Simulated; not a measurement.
The compound is NaCoO2 (R-3m).

The structure is trigonal, space group R-3m (No. 166). Conventional cell: a = 2.881 Å, b = 2.881 Å, c = 15.440 Å, α = 90.00°, β = 90.00°, γ = 120.00°. Na has 6 O at 2.30 Å nearest. Nearest to Co lie 6 O at 1.93 Å. O has 3 Co at 1.93 Å and 3 Na at 2.30 Å nearest. Farther neighbours and most contacts between anions are not listed.

```
Na Co O
1.0
     2.29228    4.32971    2.29228
     2.29228    2.29228    4.32971
     4.32971    2.29228    2.29228
Na Co O
1 1 2
Cartesian
  0.0000 0.0000 0.0000
  4.4571 4.4571 4.4571
  2.0556 2.0556 2.0556
  6.8587 6.8587 6.8587
```

The cell and positions are those that the Materials Project relaxed with its own functionals (PBE, PBE+U or r2SCAN), kept fixed. The program's search for lower electronic states was switched off, so nothing shows that the state found is the lowest. PAW set soft_2, made with PBE.

A constrained-RPA run (non-magnetic LDA; Co t2g, bands v3 to v1, 6×6×6 mesh, medium accuracy) builds 3 functions on bands 1.2 eV wide, with 6.0 electrons in the window. The bare on-site interaction is 20.1 eV and the bare J 0.71 eV.

What U and J survive the screening?

On the Co t2g shell, U = 2.84 eV (14 % of the bare value), U′ = 1.80 eV, J = 0.49 eV.

The parent state is non-magnetic and the interaction static (zero frequency); U depends on the window and the orbitals, so it belongs to this model alone. A model of the t2g bands alone assumes low spin; where the ion is high-spin, as for many Cr, Mn, Fe and Co compounds, the eg bands are needed too.

Measured cost: 6.6 min on 4 threads of Arm Neoverse V2, shared host (SCF and constrained RPA, LDA, NaCoO2, 4 atoms, k-mesh 10×10×10, cutoff 420 eV, screening k-mesh 6×6×6).

[Paths, hosts, dates, memory and timing lines, banners, echoed tables and standing remarks are left out of the program output.]

[Logs are printed without paths, hosts, clocks, repeated set-up lines and the standing remarks that a program may print on its own settings, such as how far it seeks lower states.]

[Runs of the session that timed out or met a known fault of the program may be left out.]

[Hosts, paths, dates, database ids (printed as entryN), source tags and the programs' standing remarks are cut or masked in the printed files.]
